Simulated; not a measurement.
# Cl_C in SiC (F-43m), charge −1

How does the lattice of SiC (F-43m) respond to Cl_C at charge −1, and which states lie at the filling edge? The model is a cell of 54 host atoms with 1 C taken out and 1 Cl put in.

Main program and level: unnamed code; plane-wave PAW DFT, r2SCAN; relaxation and single points of a defect supercell at fixed charge in a uniform background.

**1. Set-up**

The cell holds 54 atoms: 27 Si, 26 C and 1 Cl. Cell: a = 9.242 Å, b = 9.242 Å, c = 9.242 Å, α = 60.0°, β = 60.0°, γ = 60.0°. It derives from SiC (space group F-43m). Nearest the centre at fractional (0.417, 0.417, 0.417): Cl28 at 0.00 Å, Si29 at 1.89 Å, Si33 at 1.89 Å, Si45 at 1.89 Å, Si27 at 1.89 Å, C46 at 3.08 Å, C34 at 3.08 Å, C16 at 3.08 Å. The cell carries charge −1.

Screening for the image-charge correction: ε∞ = 7.06, ε0 = 10.43, computed on the host (DFPT, PBEsol, on the r2SCAN cell), and a cell off the functional's own equilibrium shifts the ionic part.

The cell's shortest repeat is 9.2 Å.

Spin is on, and the cell's moment is fixed at 2 μB.

**2. Relaxation, r2SCAN**

Random displacements of about 0.05 Å break the site symmetry at the start, so that the relaxation can reach a distorted minimum if there is one. Forces are taken on a 2×2×2 shifted mesh. The cell holds 1 electron more than the neutral one, with a uniform background that keeps it neutral on the whole. The moment is locked at 2 μB to get this spin state; other moments, where tried, are runs of their own.

qm1_M2.relax/input.yaml

```yaml
crystal:
  lattice:
    - [0.0, 6.53488873, 6.53488873]
    - [6.53488873, 0.0, 6.53488873]
    - [6.53488873, 6.53488873, 0.0]
  atoms:
    - { symbol: Si, position: [0.0, 0.0, 0.0] }
    - { symbol: C, position: [0.08333333, 0.08333333, 0.08333333] }
    - { symbol: Si, position: [0.0, 0.0, 0.33333333] }
    - { symbol: C, position: [0.08333333, 0.08333333, 0.41666667] }
    - { symbol: Si, position: [0.0, 0.0, 0.66666667] }
    - { symbol: C, position: [0.08333333, 0.08333333, 0.75] }
    - { symbol: Si, position: [0.0, 0.33333333, 0.0] }
    - { symbol: C, position: [0.08333333, 0.41666667, 0.08333333] }
    - { symbol: Si, position: [0.0, 0.33333333, 0.33333333] }
    - { symbol: C, position: [0.08333333, 0.41666667, 0.41666667] }
    - { symbol: Si, position: [0.0, 0.33333333, 0.66666667] }
    - { symbol: C, position: [0.08333333, 0.41666667, 0.75] }
    - { symbol: Si, position: [0.0, 0.66666667, 0.0] }
    - { symbol: C, position: [0.08333333, 0.75, 0.08333333] }
    - { symbol: Si, position: [0.0, 0.66666667, 0.33333333] }
    - { symbol: C, position: [0.08333333, 0.75, 0.41666667] }
    - { symbol: Si, position: [0.0, 0.66666667, 0.66666667] }
    - { symbol: C, position: [0.08333333, 0.75, 0.75] }
    - { symbol: Si, position: [0.33333333, 0.0, 0.0] }
    - { symbol: C, position: [0.41666667, 0.08333333, 0.08333333] }
    - { symbol: Si, position: [0.33333333, 0.0, 0.33333333] }
    - { symbol: C, position: [0.41666667, 0.08333333, 0.41666667] }
    - { symbol: Si, position: [0.33333333, 0.0, 0.66666667] }
    - { symbol: C, position: [0.41666667, 0.08333333, 0.75] }
    - { symbol: Si, position: [0.33333333, 0.33333333, 0.0] }
    - { symbol: C, position: [0.41666667, 0.41666667, 0.08333333] }
    - { symbol: Si, position: [0.33333333, 0.33333333, 0.33333333] }
    - { symbol: Cl, position: [0.41666667, 0.41666667, 0.41666667] }
    - { symbol: Si, position: [0.33333333, 0.33333333, 0.66666667] }
    - { symbol: C, position: [0.41666667, 0.41666667, 0.75] }
    - { symbol: Si, position: [0.33333333, 0.66666667, 0.0] }
    - { symbol: C, position: [0.41666667, 0.75, 0.08333333] }
    - { symbol: Si, position: [0.33333333, 0.66666667, 0.33333333] }
    - { symbol: C, position: [0.41666667, 0.75, 0.41666667] }
    - { symbol: Si, position: [0.33333333, 0.66666667, 0.66666667] }
    - { symbol: C, position: [0.41666667, 0.75, 0.75] }
    - { symbol: Si, position: [0.66666667, 0.0, 0.0] }
    - { symbol: C, position: [0.75, 0.08333333, 0.08333333] }
    - { symbol: Si, position: [0.66666667, 0.0, 0.33333333] }
    - { symbol: C, position: [0.75, 0.08333333, 0.41666667] }
    - { symbol: Si, position: [0.66666667, 0.0, 0.66666667] }
    - { symbol: C, position: [0.75, 0.08333333, 0.75] }
    - { symbol: Si, position: [0.66666667, 0.33333333, 0.0] }
    - { symbol: C, position: [0.75, 0.41666667, 0.08333333] }
    - { symbol: Si, position: [0.66666667, 0.33333333, 0.33333333] }
    - { symbol: C, position: [0.75, 0.41666667, 0.41666667] }
    - { symbol: Si, position: [0.66666667, 0.33333333, 0.66666667] }
    - { symbol: C, position: [0.75, 0.41666667, 0.75] }
    - { symbol: Si, position: [0.66666667, 0.66666667, 0.0] }
    - { symbol: C, position: [0.75, 0.75, 0.08333333] }
    - { symbol: Si, position: [0.66666667, 0.66666667, 0.33333333] }
    - { symbol: C, position: [0.75, 0.75, 0.41666667] }
    - { symbol: Si, position: [0.66666667, 0.66666667, 0.66666667] }
    - { symbol: C, position: [0.75, 0.75, 0.75] }
  host:
    repeats: [3, 3, 3]
    atoms:
      - { symbol: Si, position: [0.0, 0.0, 0.0] }
      - { symbol: C, position: [0.25, 0.25, 0.25] }
total_charge: -1
basis:
  ecutwfc: 500
  xc_grid: 2
hamiltonian:
  xc: r2scan
  pseudopotentials: { kind: paw, paw: { folder: soft_1 } }
kpoints:
  mp_grid: { grid: [2, 2, 2], shift: [0.5, 0.5, 0.5] }
magnetization:
  spin_polarized: true
  initial_magnetization: 2
  spin_locking: { lock_magnetization: hard }
scf:
  occupations: { method: fixed }
  max_iter: 100
output:
  forces: true
  charged_corrections:
    epsilon: 7.06
    static_epsilon: 10.43
    defect_position: [0.416667, 0.416667, 0.416667]
relax:
  f_tol: 0.02
  max_steps: 80
  random_displacement: { amplitude: 0.05, seed: 7178 }
checkpoint:
  write: "../qm1_M2.relax.run"
  compress: false
  write_wavefunctions: true
  write_every: 100000
```

The run is started by

```bash
$ dft run input.yaml --threads 4 --pin off --max-ram 7536MiB --backend cpu --events-out ev --progress --plain --runs-dir out
```

Numbers of over 12 decimals in the logs are rounded to 6 here.

The program printed:

```text
[... repeated set-up lines and file paths are left out, and long positions are rounded to six places ...]
Warning: This run holds its total moment fixed (magnetization.spin_locking.lock_magnetization: hard) and mixes its density by anderson or broyden (scf.mixing.algorithm, typed or taken by auto). [...]
Engine: dft, x86_64-unknown-linux-gnu
Pseudopotentials: kind: paw
Pseudopotential: Si, paw, valence charge 4, recommended cutoff 500 eV (meta_gga), soft_1/Si.paw
Pseudopotential: C, paw, valence charge 4, recommended cutoff 500 eV (meta_gga), soft_1/C.paw
Pseudopotential: Cl, paw, valence charge 7, recommended cutoff 500 eV (meta_gga), soft_1/Cl.paw
Functional definition: r2SCAN
  parameter k0 = 0.174
  parameter k1 = 0.065
  parameter a1 = 4.9479
  exchange = r2scan_x(k0 = k0, k1 = k1, a1 = a1)
  correlation = r2scan_c
Crystal: 54 atoms, lattice volume = 558.142 Å³
Basis set: ecut = 500 eV, 14163 PW (Γ), exchange–correlation on 144×144×144 points (8 copies of the dense FFT grid, shifted against one another)
Bands: 165, of which v1, the nominal top of the filled ones, is band 110 counted from 1 (109 counted from 0)
Symmetry: 1 space group operations
k-points: 4 of 8 (time reversal used)
Non-local potential: Si, projectors of the file, l = 0: 2, l = 1: 2, l = 2: 1
Non-local potential: C, projectors of the file, l = 0: 2, l = 1: 2, l = 2: 1
Non-local potential: Cl, projectors of the file, l = 0: 2, l = 1: 2, l = 2: 1
PAW form: soft (Blöchl's): semilocal exchange-correlation on the pseudo side does not see the compensation charge
PAW frozen core: Si, regenerated for the run's functional (the file was generated under x = pbe(κ = 0.804, μ = 0.219515), c = pbe(β = 0.066725))
PAW frozen core: C, regenerated for the run's functional (the file was generated under x = pbe(κ = 0.804, μ = 0.219515), c = pbe(β = 0.066725))
PAW frozen core: Cl, regenerated for the run's functional (the file was generated under x = pbe(κ = 0.804, μ = 0.219515), c = pbe(β = 0.066725))
PAW one-centre angular grid: Si, 302 points (default); XC on 160 Gauss nodes
PAW one-centre angular grid: C, 302 points (default); XC on 219 of its mesh's 2255 points in the sphere
PAW one-centre angular grid: Cl, 302 points (default); XC on 160 Gauss nodes
Initial density: superposition of atomic densities (chi_scale 0.1, normalization cell, long waves kept (reshape's long-wave potential 0.29 eV rms))
Starting moments: Σ|m| = 2 μB on 54 of 54 sites
Initial wavefunctions: pseudopotential atomic-orbital guess
Functional: x = r2scan, c = r2scan; τ floored in thin density (d = 2e-4 eV/Å³)
SCF iter   1: F=—  HF=-24917.862506 eV  |F-HF|=—  |Δ(HF+E_count)|=         —  Δρ=7.39e-2 (↑7.20e-2 ↓7.39e-2)  dr2=1.91e2  dr2_τ=3.80e0  dr2_m=1.30e-2  M=2.000 μB ∫|m|=2.000 μB  β_m=1.20  ethr=3.10e-3  ⟨swp⟩=5.0  Hψ=4602  notcnv=0  defer=408
preconditioner: auto → Resta (q_TF=auto, 2.336 Å⁻¹)  ε∞=3.8  [insulator: Δε(μ)=0.063 eV  Ē_g=13.821 eV  n_scr=112 (ndim 8)  ℏωp=23.3 eV  f_vac=0.000  ε∞_Penn≈3.8]
spin=Collinear: Resta preconditioning applied to the charge; magnetization (m = ρ↑ − ρ↓) channel mixes plain (no charge-response kernel on spin).
SCF iter   2: F=—  HF=-24881.962960 eV  |F-HF|=—  |Δ(HF+E_count)|=    3.59e1  Δρ=4.25e-2 (↑4.20e-2 ↓4.25e-2)  dr2=6.05e1  dr2_τ=2.06e-1  dr2_m=7.09e-3  M=2.000 μB ∫|m|=2.014 μB  β_m=1.20  ethr=3.10e-3  ⟨swp⟩=4.0  Hψ=2509  notcnv=0  defer=419  κ⁻¹=1.0e0(r=1)
SCF iter   3: F=—  HF=-24870.823105 eV  |F-HF|=—  |Δ(HF+E_count)|=    1.11e1  Δρ=1.72e-2 (↑1.72e-2 ↓1.59e-2)  dr2=6.11e0  dr2_τ=4.19e-2  dr2_m=3.67e-2  M=2.000 μB ∫|m|=2.082 μB  β_m=1.20  ethr=3.10e-3  ⟨swp⟩=6.4  Hψ=3959  notcnv=0  defer=423  κ⁻¹=5.4e-2(r=2)
SCF iter   4: F=—  HF=-24870.832143 eV  |F-HF|=—  |Δ(HF+E_count)|=   9.04e-3  Δρ=1.29e-2 (↑1.29e-2 ↓1.28e-2)  dr2=3.03e0  dr2_τ=1.01e-2  dr2_m=1.28e-3  M=2.000 μB ∫|m|=2.049 μB  β_m=1.20  ethr=2.78e-3  ⟨swp⟩=3.4  Hψ=1458  notcnv=0  defer=420  κ⁻¹=5.7e-3(r=3)
SCF iter   5: F=—  HF=-24871.190235 eV  |F-HF|=—  |Δ(HF+E_count)|=   3.58e-1  Δρ=4.79e-3 (↑4.79e-3 ↓4.30e-3)  dr2=6.04e-1  dr2_τ=4.55e-3  dr2_m=9.33e-3  M=2.000 μB ∫|m|=2.052 μB  β_m=1.20  ethr=1.38e-3  ⟨swp⟩=5.1  Hψ=2083  notcnv=0  defer=421  κ⁻¹=4.4e-4(r=4)
SCF iter   6: F=—  HF=-24871.188997 eV  |F-HF|=—  |Δ(HF+E_count)|=   1.24e-3  Δρ=3.09e-3 (↑3.09e-3 ↓3.06e-3)  dr2=1.38e-1  dr2_τ=7.41e-4  dr2_m=1.28e-4  M=2.000 μB ∫|m|=2.042 μB  β_m=1.20  ethr=2.74e-4  ⟨swp⟩=5.2  Hψ=2249  notcnv=0  defer=424  κ⁻¹=3.3e-4(r=5)
SCF iter   7: F=—  HF=-24871.204487 eV  |F-HF|=—  |Δ(HF+E_count)|=   1.55e-2  Δρ=6.49e-4 (↑5.88e-4 ↓6.49e-4)  dr2=5.65e-3  dr2_τ=5.60e-5  dr2_m=2.82e-4  M=2.000 μB ∫|m|=2.040 μB  β_m=1.20  ethr=6.28e-5  ⟨swp⟩=5.1  Hψ=1953  notcnv=0  defer=424  κ⁻¹=3.5e-5(r=6)
SCF iter   8: F=—  HF=-24871.206900 eV  |F-HF|=—  |Δ(HF+E_count)|=   2.41e-3  Δρ=4.00e-4 (↑3.92e-4 ↓4.00e-4)  dr2=2.06e-3  dr2_τ=1.26e-5  dr2_m=8.09e-6  M=2.000 μB ∫|m|=2.038 μB  β_m=1.20  ethr=2.57e-6  ⟨swp⟩=3.6  Hψ=2250  notcnv=0  defer=424  κ⁻¹=6.1e-6(r=7)
SCF iter   9: F=—  HF=-24871.207503 eV  |F-HF|=—  |Δ(HF+E_count)|=   6.03e-4  Δρ=1.59e-4 (↑1.59e-4 ↓1.59e-4)  dr2=2.94e-4  dr2_τ=2.47e-6  dr2_m=1.23e-5  M=2.000 μB ∫|m|=2.038 μB  β_m=1.20  ethr=9.38e-7  ⟨swp⟩=2.4  Hψ=1825  notcnv=0  defer=424  κ⁻¹=1.6e-6(r=8)
SCF iter  10: F=—  HF=-24871.207738 eV  |F-HF|=—  |Δ(HF+E_count)|=   2.36e-4  Δρ=4.99e-5 (↑4.99e-5 ↓4.77e-5)  dr2=4.00e-5  dr2_τ=2.39e-7  dr2_m=1.98e-6  M=2.000 μB ∫|m|=2.038 μB  β_m=1.20  ethr=1.34e-7  ⟨swp⟩=2.4  Hψ=1809  notcnv=0  defer=424  κ⁻¹=4.1e-7(r=8)
SCF iter  11: F=—  HF=-24871.207758 eV  |F-HF|=—  |Δ(HF+E_count)|=   1.94e-5  Δρ=2.59e-5 (↑2.59e-5 ↓2.51e-5)  dr2=1.43e-5  dr2_τ=5.44e-8  dr2_m=2.29e-7  M=2.000 μB ∫|m|=2.038 μB  β_m=1.20  ethr=4.55e-9  ⟨swp⟩=6.2  Hψ=4141  notcnv=0  κ⁻¹=1.8e-6(r=8)
SCF iter  12: F=—  HF=-24871.207760 eV  |F-HF|=—  |Δ(HF+E_count)|=   1.85e-6  Δρ=1.15e-5 (↑1.01e-5 ↓1.15e-5)  dr2=1.90e-6  dr2_τ=1.13e-8  dr2_m=7.21e-8  M=2.000 μB ∫|m|=2.038 μB  β_m=1.20  ethr=4.55e-9  ⟨swp⟩=6.0  Hψ=3967  notcnv=0  κ⁻¹=3.7e-7(r=8)
SCF iter  13: F=-24871.207760 eV  HF=-24871.207760 eV  |F-HF|=8.52e-8  |Δ(HF+E_count)|=   5.94e-7  Δρ=5.92e-6 (↑5.69e-6 ↓5.92e-6)  dr2=5.61e-7  dr2_τ=3.13e-9  dr2_m=9.12e-9  M=2.000 μB ∫|m|=2.038 μB  ethr=8.62e-10  ⟨swp⟩=4.6  Hψ=3134  notcnv=0
SCF 1 converged in 13 iterations: F = -24871.207760 eV  dr2 = 5.61e-7
  greatest PAW one-centre occupation: 0.933 electrons in one spin orbital (limit 2), on the Cl atom at site 27 (counted from 0), in its partial waves of l = 0
[...]
SCF iter   1: F=—  HF=-24879.770078 eV  |F-HF|=—  |Δ(HF+E_count)|=         —  Δρ=9.14e-5 (↑8.73e-5 ↓9.14e-5)  dr2=1.96e-4  dr2_τ=1.07e-4  dr2_m=1.47e-6  M=2.000 μB ∫|m|=2.164 μB  β_m=1.20  ethr=1.60e-6  ⟨swp⟩=5.0  Hψ=2640  notcnv=0  defer=424
SCF iter   2: F=—  HF=-24879.770251 eV  |F-HF|=—  |Δ(HF+E_count)|=   1.73e-4  Δρ=6.49e-5 (↑6.49e-5 ↓6.48e-5)  dr2=9.98e-5  dr2_τ=1.72e-7  dr2_m=6.61e-8  M=2.000 μB ∫|m|=2.164 μB  β_m=1.20  ethr=8.91e-8  ⟨swp⟩=2.0  Hψ=2264  notcnv=0  defer=424  κ⁻¹=1.0e0(r=1)
SCF iter   3: F=—  HF=-24879.770005 eV  |F-HF|=—  |Δ(HF+E_count)|=   2.46e-4  Δρ=3.19e-5 (↑3.06e-5 ↓3.19e-5)  dr2=1.94e-5  dr2_τ=4.83e-8  dr2_m=6.78e-8  M=2.000 μB ∫|m|=2.164 μB  β_m=1.20  ethr=4.54e-8  ⟨swp⟩=2.2  Hψ=1556  notcnv=0  defer=418  κ⁻¹=2.2e-1(r=2)
SCF iter   4: F=—  HF=-24879.770005 eV  |F-HF|=—  |Δ(HF+E_count)|=   8.30e-7  Δρ=1.16e-5 (↑1.11e-5 ↓1.16e-5)  dr2=2.32e-6  dr2_τ=8.66e-9  dr2_m=2.88e-8  M=2.000 μB ∫|m|=2.164 μB  β_m=1.20  ethr=8.83e-9  ⟨swp⟩=2.0  Hψ=1800  notcnv=0  defer=418  κ⁻¹=4.5e-3(r=3)
SCF iter   5: F=—  HF=-24879.770006 eV  |F-HF|=—  |Δ(HF+E_count)|=   6.41e-7  Δρ=4.51e-6 (↑4.51e-6 ↓4.49e-6)  dr2=3.77e-7  dr2_τ=1.90e-9  dr2_m=5.28e-9  M=2.000 μB ∫|m|=2.164 μB  β_m=1.20  ethr=1.05e-9  ⟨swp⟩=3.0  Hψ=1808  notcnv=0  defer=418  κ⁻¹=1.0e-3(r=4)
SCF iter   6: F=—  HF=-24879.770006 eV  |F-HF|=—  |Δ(HF+E_count)|=   8.26e-8  Δρ=2.14e-6 (↑2.08e-6 ↓2.14e-6)  dr2=7.62e-8  dr2_τ=3.81e-10  dr2_m=1.81e-9  M=2.000 μB ∫|m|=2.164 μB  β_m=1.20  ethr=4.55e-11  ⟨swp⟩=4.1  Hψ=3885  notcnv=0  κ⁻¹=3.5e-4(r=5)
SCF iter   7: F=-24879.770006 eV  HF=-24879.770006 eV  |F-HF|=2.95e-9  |Δ(HF+E_count)|=   2.27e-8  Δρ=9.70e-7 (↑9.70e-7 ↓8.93e-7)  dr2=1.48e-8  dr2_τ=8.64e-11  dr2_m=2.81e-10  M=2.000 μB ∫|m|=2.164 μB  ethr=3.47e-11  ⟨swp⟩=4.1  Hψ=3614  notcnv=0
SCF 11 converged in 7 iterations: F = -24879.770006 eV  dr2 = 1.48e-8
relax step  11: F+E_penalty+E_count = -24879.77000613 eV  Δ(F+E_penalty+E_count) = -3.482e-4 eV  max|allowed force component| = 1.448e-2 eV/Å  Δτ_max = 0.0062 Å  (7 SCF iters, accepted)
NSCF: frozen V_eff on 4 k-points
the band table was solved once a step of the walk had ended and its energy, with any forces and stress, was formed, with the checks that follow a solve (7750 applications of the Hamiltonian). They found nothing against the state; [...]
iter 1 solved again at ethr=6.73e-12 eV; its pass at ethr=3.10e-3 eV (dr2=1.48e-8 eV) is discarded
SCF iter   1: F=—  HF=-24879.770006 eV  |F-HF|=—  |Δ(HF+E_count)|=         —  Δρ=9.69e-7 (↑9.69e-7 ↓8.93e-7)  dr2=1.48e-8  dr2_τ=8.63e-11  dr2_m=2.81e-10  M=2.000 μB ∫|m|=2.164 μB  β_m=1.20  ethr=6.73e-12  ⟨swp⟩=1.0  Hψ=3672  notcnv=0
SCF iter   2: F=-24879.770006 eV  HF=-24879.770006 eV  |F-HF|=2.07e-9  |Δ(HF+E_count)|=   2.74e-9  Δρ=6.82e-7 (↑6.82e-7 ↓6.73e-7)  dr2=8.18e-9  dr2_τ=4.17e-11  dr2_m=1.17e-11  M=2.000 μB ∫|m|=2.164 μB  ethr=6.73e-12  ⟨swp⟩=3.0  Hψ=2553  notcnv=0
SCF 12 converged in 2 iterations: F = -24879.770006 eV  dr2 = 8.18e-9
NSCF: frozen V_eff on 4 k-points
the band table was solved once a step of the walk had ended and its energy, with any forces and stress, was formed, with the checks that follow a solve (4902 applications of the Hamiltonian). They found nothing against the state; [...]
SCF converged after 2 iterations
Stability not checked: this state was not tested for a lower state beside it, because the mixer in use, unlike msr1, does not test its closes by its own steps (another_mixer; see scf.mixing.algorithm and scf.lower_state_search)
Magnetization: 2.0000 μB (111.0000 up, 109.0000 down)
Absolute magnetization: 2.1678 μB (∫|ρ↑−ρ↓|, with the PAW one-centre terms)
Spin contamination: 0.0629 ħ² per cell (⟨S²⟩ above its minimum at these occupations)
Per-site moments (μB) at R_I (Å): [(0.00254666, 0.769103), (0.016780, 0.769103), (0.00940658, 0.773665), [... 51 left out ...]
Free energy (F): -24879.770006 eV
Harris-Foulkes:  -24879.770006 eV  (|F-HF|=2.07e-9)
Internal energy: -24879.770006 eV  (E = F + TS)
E sigma→0 (E₀):  -24879.770006 eV
Fermi energy:    12.003917 (↑ 12.003917, ↓ 11.632545) eV
--- Per-component energies (eV) ---
  E_band       = 722.039756
  E_kinetic    = 3721.277182
  E_local      = -2612.700477  (includes V_loc(G=0)·N_el)
  E_nonlocal   = 1202.891447
  E_hartree    = 890.169857
  E_xc         = -2814.887406
  E_vxc        = -3272.923711  (∫ρ·V_xc dr)
  E_paw        = -17305.637743  (= ΣΔE_a)
  E_vpaw       = -250.010123  (= ΣTr[D̂ρ^β])
  E_aug_tail   = 0.000408  (compensation charges beyond the density's cutoff)
  E_vtau       = 153.165253  (kinetic-family band-sum trace: ∫τ·v_τ [+ j·A + Jᵃ·Aᵃ] dr)
  E_ewald      = -7958.039053
  E_core_change = -2.844221  (= ΣΔE_core)
  E_smearing   = -0.000000  (= −TS)
  E_closure    = 0.000000  (closes the sum)
  E_deformation_potential = -18.252681  (in the stress; not in F)
  Σ components = -24879.770006   (vs F -24879.770006, Δ=0.00e0)
--- Forces (eV/Å), atoms counted from 1 ---
  atom   1  Si     0.00111482    -0.00100522     0.00229922
  atom   2  C      0.00125159    -0.00182292    -0.00120351
  [... 9 atoms left out ...]
  atom  12  C     -0.00200750    -0.00253032    -0.00076917
  [... 3 atoms left out ...]
  atom  16  C      0.00373875    -0.00485632     0.00031047
  [... 10 atoms left out ...]
  atom  27  Si    -0.01014537    -0.00126805    -0.01113500
  atom  28  Cl    -0.00749987     0.00199460    -0.01451097
  atom  29  Si    -0.00101319     0.00509845    -0.00588955
  atom  30  C      0.00085406     0.00012367     0.00188628
  [... 2 atoms left out ...]
  atom  33  Si    -0.00093429     0.00248187    -0.00004800
  atom  34  C      0.00393257     0.00004472     0.00172967
  [... 10 atoms left out ...]
  atom  45  Si    -0.00091247     0.00001432    -0.00337542
  atom  46  C     -0.00258139     0.00354085     0.00188182
  [... 8 atoms left out ...]
  max |Σ_I F_I| component: 1.94e-3 eV/Å
--- Charged-cell corrections in eV (Makov–Payne, q = -1.000 e, ε = 10.430) ---
  F (periodic)     = -24879.770006  (uncorrected; the corrections below are reported, never added to it)
  E_corr1          = +0.242156  (monopole, q²α_M/2εL)
  F Makov-Payne    = -24879.527850  (F + E_corr1; no measured alignment; for a localised charge, not one spread in a band: unchecked)
  no potential alignment in this run, which stands beside a crystal: run the host's input off dft write-host-input, and read the two finished runs by dft place-levels (neither reads a slab, a wire or a sheet, whose cell leaves a vacuum)
--- Band table (eV; the first three rows and the last of 8) ---
  k-point 0 ↑: bands = ["-8.9569", "-6.5396", "-5.5520", "-4.9893", [... 157 left out ...] "18.4081", "18.4108", "18.4473", "18.5239"]
  k-point 1 ↑: bands = ["-8.9518", "-6.2626", "-5.8739", "-5.4933", [... 157 left out ...] "18.1492", "18.2794", "18.3137", "18.3781"]
  [... further k-points left out ...]
--- Relaxed structure (11 steps of the walk, 10 accepted, 0 SCFs on fresh bases) ---
  F+E_penalty+E_count = -24879.77000613 eV   max|allowed force component| = 1.448e-2 eV/Å
  atoms:
    - { symbol: Si, position: [0.000876, -0.000741, -0.000653] }
    - { symbol: C, position: [0.084138, 0.079872, 0.082554] }
    [... 9 atoms left out ...]
    - { symbol: C, position: [0.078435, 0.419133, 0.750064] }
    [... 3 atoms left out ...]
    - { symbol: C, position: [0.082288, 0.751553, 0.416117] }
    [... 10 atoms left out ...]
    - { symbol: Si, position: [0.309269, 0.309387, 0.307753] }
    - { symbol: Cl, position: [0.417987, 0.415377, 0.416313] }
    - { symbol: Si, position: [0.309470, 0.309208, 0.739652] }
    - { symbol: C, position: [0.420332, 0.419246, 0.750100] }
    [... 2 atoms left out ...]
    - { symbol: Si, position: [0.321196, 0.705184, 0.319694] }
    - { symbol: C, position: [0.417721, 0.751449, 0.416172] }
    [... 10 atoms left out ...]
    - { symbol: Si, position: [0.741406, 0.309112, 0.307885] }
    - { symbol: C, position: [0.751590, 0.419274, 0.418815] }
    [... 8 atoms left out ...]
```

Wall time 3.9 min (4 threads of Intel Xeon 6975P-C (Granite Rapids), shared host); peak memory 3.4 GiB.

Step by step:

```csv
step,energy less that of the first step (eV),largest force component (eV/Å)
1,0.0000,6.2570
2,-5.4614,2.9336
3,-5.5586,2.8697
4,-8.0661,1.0328
5,-8.4012,0.4267
6,-8.4484,0.5505
7,-8.3224,1.2325
8,-8.5427,0.2181
9,-8.5497,0.2386
10,-8.5619,0.0439
11,-8.5622,0.0145
```

Relaxation step 7 was tried and not accepted.

The atoms that moved most (Å, from the sites as typed, ahead of the random displacement, the mean shift of all atoms taken out):

```csv
atom,dx,dy,dz,length
Si45,-0.317,0.318,0.328,0.556
Si27,-0.316,-0.329,-0.316,0.554
Si29,0.327,0.317,-0.316,0.554
Si33,0.171,-0.173,0.170,0.297
C46,0.039,0.020,0.025,0.051
C30,0.026,0.020,0.039,0.051
C10,0.037,-0.026,-0.020,0.050
C26,-0.020,-0.026,0.037,0.050
```

The largest force component ends at 0.0145 eV/Å, within the tolerance of 0.02 eV/Å. The energy fell by 8.56 eV, counted from the randomly displaced start.

Neighbours of Cl28 at the end:

```csv
atom,distance (Å)
Si33,2.187
Si27,2.439
Si29,2.440
Si45,2.441
C40,3.101
C24,3.102
C22,3.103
C32,3.104
C34,3.104
C16,3.105
C44,3.110
C12,3.111
C26,3.113
C46,3.113
C10,3.114
C30,3.114
```

(Part 1 of 2 ends here.)

[Logs are printed without paths, hosts, clocks, repeated set-up lines and the standing remarks that a program may print on its own settings, such as how far it seeks lower states.]

[Hosts, paths, dates, database ids (printed as entryN), source tags and the programs' standing remarks are cut or masked in the printed files.]

[A defect's name tells the site on which it was built; relaxed atoms can leave that site.]

[For some hosts the program warned that the k-mesh of the response run may be too coarse for force constants and the static dielectric constant; such warnings are not shown here.]
